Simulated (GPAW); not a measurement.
# Cost against accuracy in the optics of GaSb

Aim: to see which settings the spectrum of GaSb depends on, and what each costs. The cell comes from an older database entry, whose edges can differ from later determinations, mostly by under a per cent.

Method: DFT, PBE, plane-wave PAW (GPAW data sets), scalar-relativistic, RPA, optical limit, in GPAW 26.7.0.

Most raw output is cut from this account.

The database entry behind the starting cell differs from later determinations by our own check (about 0.4 % long), so it need not match the best structure at ambient conditions.

## 1. The structure

Symmetry: F-43m, No. 216, cubic system. Conventional cell: a = 6.118 Å, b = 6.118 Å, c = 6.118 Å, α = 90.00°, β = 90.00°, γ = 90.00°. Nearest to Sb lie 4 Ga at 2.65 Å. Nearest to Ga lie 4 Sb at 2.65 Å. Farther neighbours are not listed.

As a file:

```cif
data_structure
_symmetry_space_group_name_H-M 'F-43m'
_symmetry_Int_Tables_number 216
_cell_length_a 6.1180
_cell_length_b 6.1180
_cell_length_c 6.1180
_cell_angle_alpha 90.000
_cell_angle_beta 90.000
_cell_angle_gamma 90.000
_cell_volume 229.00
loop_
_atom_site_label
_atom_site_type_symbol
_atom_site_symmetry_multiplicity
_atom_site_Wyckoff_symbol
_atom_site_fract_x
_atom_site_fract_y
_atom_site_fract_z
_atom_site_occupancy
Sb1 Sb 4 c 0.25000 0.25000 0.25000 1
Ga1 Ga 4 a 0.00000 0.00000 0.00000 1
```

## 2. Ground state

The self-consistent density comes first; it also tells whether there is a gap, which decides the occupations and the need for a Drude term.

This step: DFT, PBE, plane-wave PAW (GPAW data sets), scalar-relativistic, ground state (GPAW 26.7.0).

Contents of gs.py:

```python
from ase import Atoms
from ase.dft.bandgap import bandgap
from gpaw import GPAW, PW, FermiDirac

atoms = Atoms(['Sb', 'Ga'],
              cell=[[0.000000000000, 3.059000000000, 3.059000000000],
                    [3.059000000000, 0.000000000000, 3.059000000000],
                    [3.059000000000, 3.059000000000, 0.000000000000]],
              scaled_positions=[[0.750000000000, 0.750000000000, 0.750000000000],
                                [0.000000000000, 0.000000000000, 0.000000000000]],
              pbc=[True, True, True])
atoms.calc = GPAW(mode=PW(450), xc='PBE', kpts={'size': (6, 6, 6), 'gamma': True},
                  occupations=FermiDirac(0.05), maxiter=150, txt='gs.txt')
print('energy (eV)', atoms.get_potential_energy())
print('Fermi level (eV)', atoms.calc.get_fermi_level())
print('valence electrons', atoms.calc.get_number_of_electrons())
print('gap (eV)', bandgap(atoms.calc, output=None)[0])
print('direct gap (eV)', bandgap(atoms.calc, direct=True, output=None)[0])
atoms.calc.write('gs.gpw')
```

Run with:

```
$ OMP_NUM_THREADS=1 python gs.py
```

It took 4.1 s on 1 thread of AMD EPYC 9R45, shared host; peak memory 0.15 GiB.

Numbers from this step:

- energy: -7.579 eV
- Fermi energy: 4.971 eV
- electrons: 18

The gap, 0.09 eV, is so small that the occupations stay smeared, and the carriers that the smearing makes get a Drude term.

## 3. Bands for the response

At the fixed density, many empty bands are solved on the mesh of the response, since the spectrum sums over them.

This step: DFT, PBE, plane-wave PAW (GPAW data sets), scalar-relativistic, bands at fixed density (GPAW 26.7.0).

Contents of nscf.py:

```python
from ase.dft.bandgap import bandgap
from gpaw import GPAW, FermiDirac

calc = GPAW('gs.gpw').fixed_density(kpts={'size': (12, 12, 12), 'gamma': True}, nbands=44, convergence={'bands': 38},
                                    occupations=FermiDirac(0.05), txt='nscf.txt')
print('gap (eV)', bandgap(calc, output=None)[0])
print('direct gap (eV)', bandgap(calc, direct=True, output=None)[0])
print('top band over the Fermi level (eV)', min(calc.get_eigenvalues(kpt=k)[37] for k in range(len(calc.get_ibz_k_points()))) - calc.get_fermi_level())
calc.write('full.gpw', mode='all')
```

Run with:

```
$ OMP_NUM_THREADS=1 python nscf.py
```

Elapsed: 53 s, on 1 thread; peak memory 0.23 GiB.

## 4. Dielectric function, RPA

Transitions between filled and empty bands, summed over the zone, give the optical response, so mesh, band count and broadening shape it.

The induced potential is part of this response.

This step: DFT, PBE, plane-wave PAW (GPAW data sets), scalar-relativistic, RPA, optical limit (GPAW 26.7.0).

Contents of df.py:

```python
from gpaw.response.df import DielectricFunction

df = DielectricFunction('full.gpw', frequencies={'type': 'nonlinear', 'domega0': 0.03, 'omega2': 8},
                        ecut=50,
                        eta=0.2,
                        nbands=38,
                        rate=0.1,
                        txt='df.txt')
for direction in ['x']:
    df.get_dielectric_function(xc='RPA', direction=direction, filename=f'df_{direction}.csv')
```

Run with:

```
$ OMP_NUM_THREADS=1 python df.py
```

Wall time 9.3 s (1 thread); peak memory 0.31 GiB.

The Im ε, E ∥ x has structure finer than the step of the table below, so its rows give means over 0.5 eV, whole bins alone (the curve runs from 0.305 to 15.0 eV). Peaks (eV: height): 1.56: 16.3, 3.55: 18.0.

Sum at mesh points, not converged in k. Table of Im ε, E ∥ x by photon energy; means over each step:

```
photon energy (eV)  Im ε, E ∥ x
               1.0         6.24
               1.5         13.4
               2.0         12.0
               2.5         11.9
               3.0         14.4
               3.5         17.4
               4.0         15.2
               4.5         11.2
               5.0         7.89
               5.5         5.98
               6.0         4.98
               6.5         2.99
               7.0         2.46
               7.5         2.23
               8.0         2.00
               8.5         1.59
               9.0         1.33
               9.5         1.22
              10.0        0.907
              10.5        0.799
              11.0        0.660
              11.5        0.578
              12.0        0.538
              12.5        0.495
              13.0        0.388
              13.5        0.355
              14.0        0.330
              14.5        0.302
```

## 5. ALDA kernel

The adiabatic LDA kernel adds short-range exchange and correlation to the response; in crystals it binds no excitons.

This step: DFT, PBE, plane-wave PAW (GPAW data sets), scalar-relativistic, linear-response TDDFT with the ALDA kernel, optical limit (GPAW 26.7.0).

Changes to df.py since step 4:

```diff
@@ -9,2 +9,2 @@
 for direction in ['x']:
-    df.get_dielectric_function(xc='RPA', direction=direction, filename=f'df_{direction}.csv')
+    df.get_dielectric_function(xc='ALDA', direction=direction, filename=f'df_{direction}.csv')
```

Run with:

```
$ OMP_NUM_THREADS=1 python df.py
```

Elapsed: 11 s, on 1 thread; peak memory 0.6 GiB.

The Im ε has structure finer than the step of the table below, so its rows give means over 0.5 eV, whole bins alone (the curve runs from 0.305 to 15.0 eV). Peaks (eV: height): base run 1.56: 16.3, 3.55: 18.0; ALDA kernel 1.56: 17.1, 3.51: 19.3.

The runs together. Table of Im ε by photon energy; means over each step:

```
photon energy (eV)  base run  ALDA kernel
               1.0      6.24         6.51
               1.5      13.4         14.1
               2.0      12.0         12.8
               2.5      11.9         13.0
               3.0      14.4         15.9
               3.5      17.4         18.8
               4.0      15.2         15.8
               4.5      11.2         11.2
               5.0      7.89         7.86
               5.5      5.98         6.02
               6.0      4.98         4.78
               6.5      2.99         2.90
               7.0      2.46         2.41
               7.5      2.23         2.22
               8.0      2.00         1.96
               8.5      1.59         1.54
               9.0      1.33         1.31
               9.5      1.22         1.16
              10.0     0.907        0.865
              10.5     0.799        0.768
              11.0     0.660        0.633
              11.5     0.578        0.569
              12.0     0.538        0.528
              12.5     0.495        0.479
              13.0     0.388        0.373
              13.5     0.355        0.349
              14.0     0.330        0.323
              14.5     0.302        0.296
```

## 6. Carrier damping, 0.4 eV

The carriers' scattering rate is a typed number in the Drude term.

This step: DFT, PBE, plane-wave PAW (GPAW data sets), scalar-relativistic, RPA, optical limit (GPAW 26.7.0).

Contents of df.py:

```python
from gpaw.response.df import DielectricFunction

df = DielectricFunction('full.gpw', frequencies={'type': 'nonlinear', 'domega0': 0.03, 'omega2': 8},
                        ecut=50,
                        eta=0.2,
                        nbands=38,
                        rate=0.4,
                        txt='df.txt')
for direction in ['x']:
    df.get_dielectric_function(xc='RPA', direction=direction, filename=f'df_{direction}.csv')
```

Run with:

```
$ OMP_NUM_THREADS=1 python df.py
```

Elapsed: 8.9 s, on 1 thread; peak memory 0.31 GiB.

The runs together. Table of Im ε by photon energy; read off at these points:

```
photon energy (eV)  base run  carrier damping, 0.4 eV
               0.5      6.00                        -
               1.0      6.62                        -
               1.5      15.5                     15.5
               2.0      11.7                     11.7
               2.5      12.2                     12.2
               3.0      14.4                     14.4
               3.5      17.9                     17.9
               4.0      15.3                     15.3
               4.5      10.8                     10.8
               5.0      8.02                     8.02
               5.5      5.79                     5.79
               6.0      5.01                     5.01
               6.5      2.86                     2.86
               7.0      2.46                     2.46
               7.5      2.31                     2.31
               8.0      2.02                     2.02
               8.5      1.60                     1.60
               9.0      1.30                     1.30
               9.5      1.22                     1.22
              10.0     0.903                    0.903
              10.5     0.797                    0.797
              11.0     0.652                    0.652
              11.5     0.575                    0.575
              12.0     0.531                    0.531
              12.5     0.498                    0.498
              13.0     0.381                    0.381
              13.5     0.353                    0.353
              14.0     0.331                    0.331
              14.5     0.307                    0.307
```

## 7. Results

**Reading.** The carriers' damping of 0.1 eV is typed, not computed; it shapes the response at the lowest energies. Spin-orbit coupling is left out although heavy atoms are present. The gap is so small that the smearing puts carriers across it; at a true gap they would be absent, and excitons are missing too. GPAW's carrier term has the form −ωp²/(ω + i·rate)², which damps like twice the rate and fails at low energy, so the curves leave the lowest energies out. In the base run the sum runs over mesh points 0.15 Å⁻¹ apart with no interpolation, so peaks are partly noise of the mesh, and the Drude plasma energy, a sum over the Fermi surface, isn't converged.

[Machine, clock and banner lines and Python warnings are left out of the logs.]

[Logs are printed without paths, hosts, clocks, repeated set-up lines and the standing remarks that a program may print on its own settings, such as how far it seeks lower states.]

[Hosts, paths, dates, database ids (printed as entryN), source tags and the programs' standing remarks are cut or masked in the printed files.]
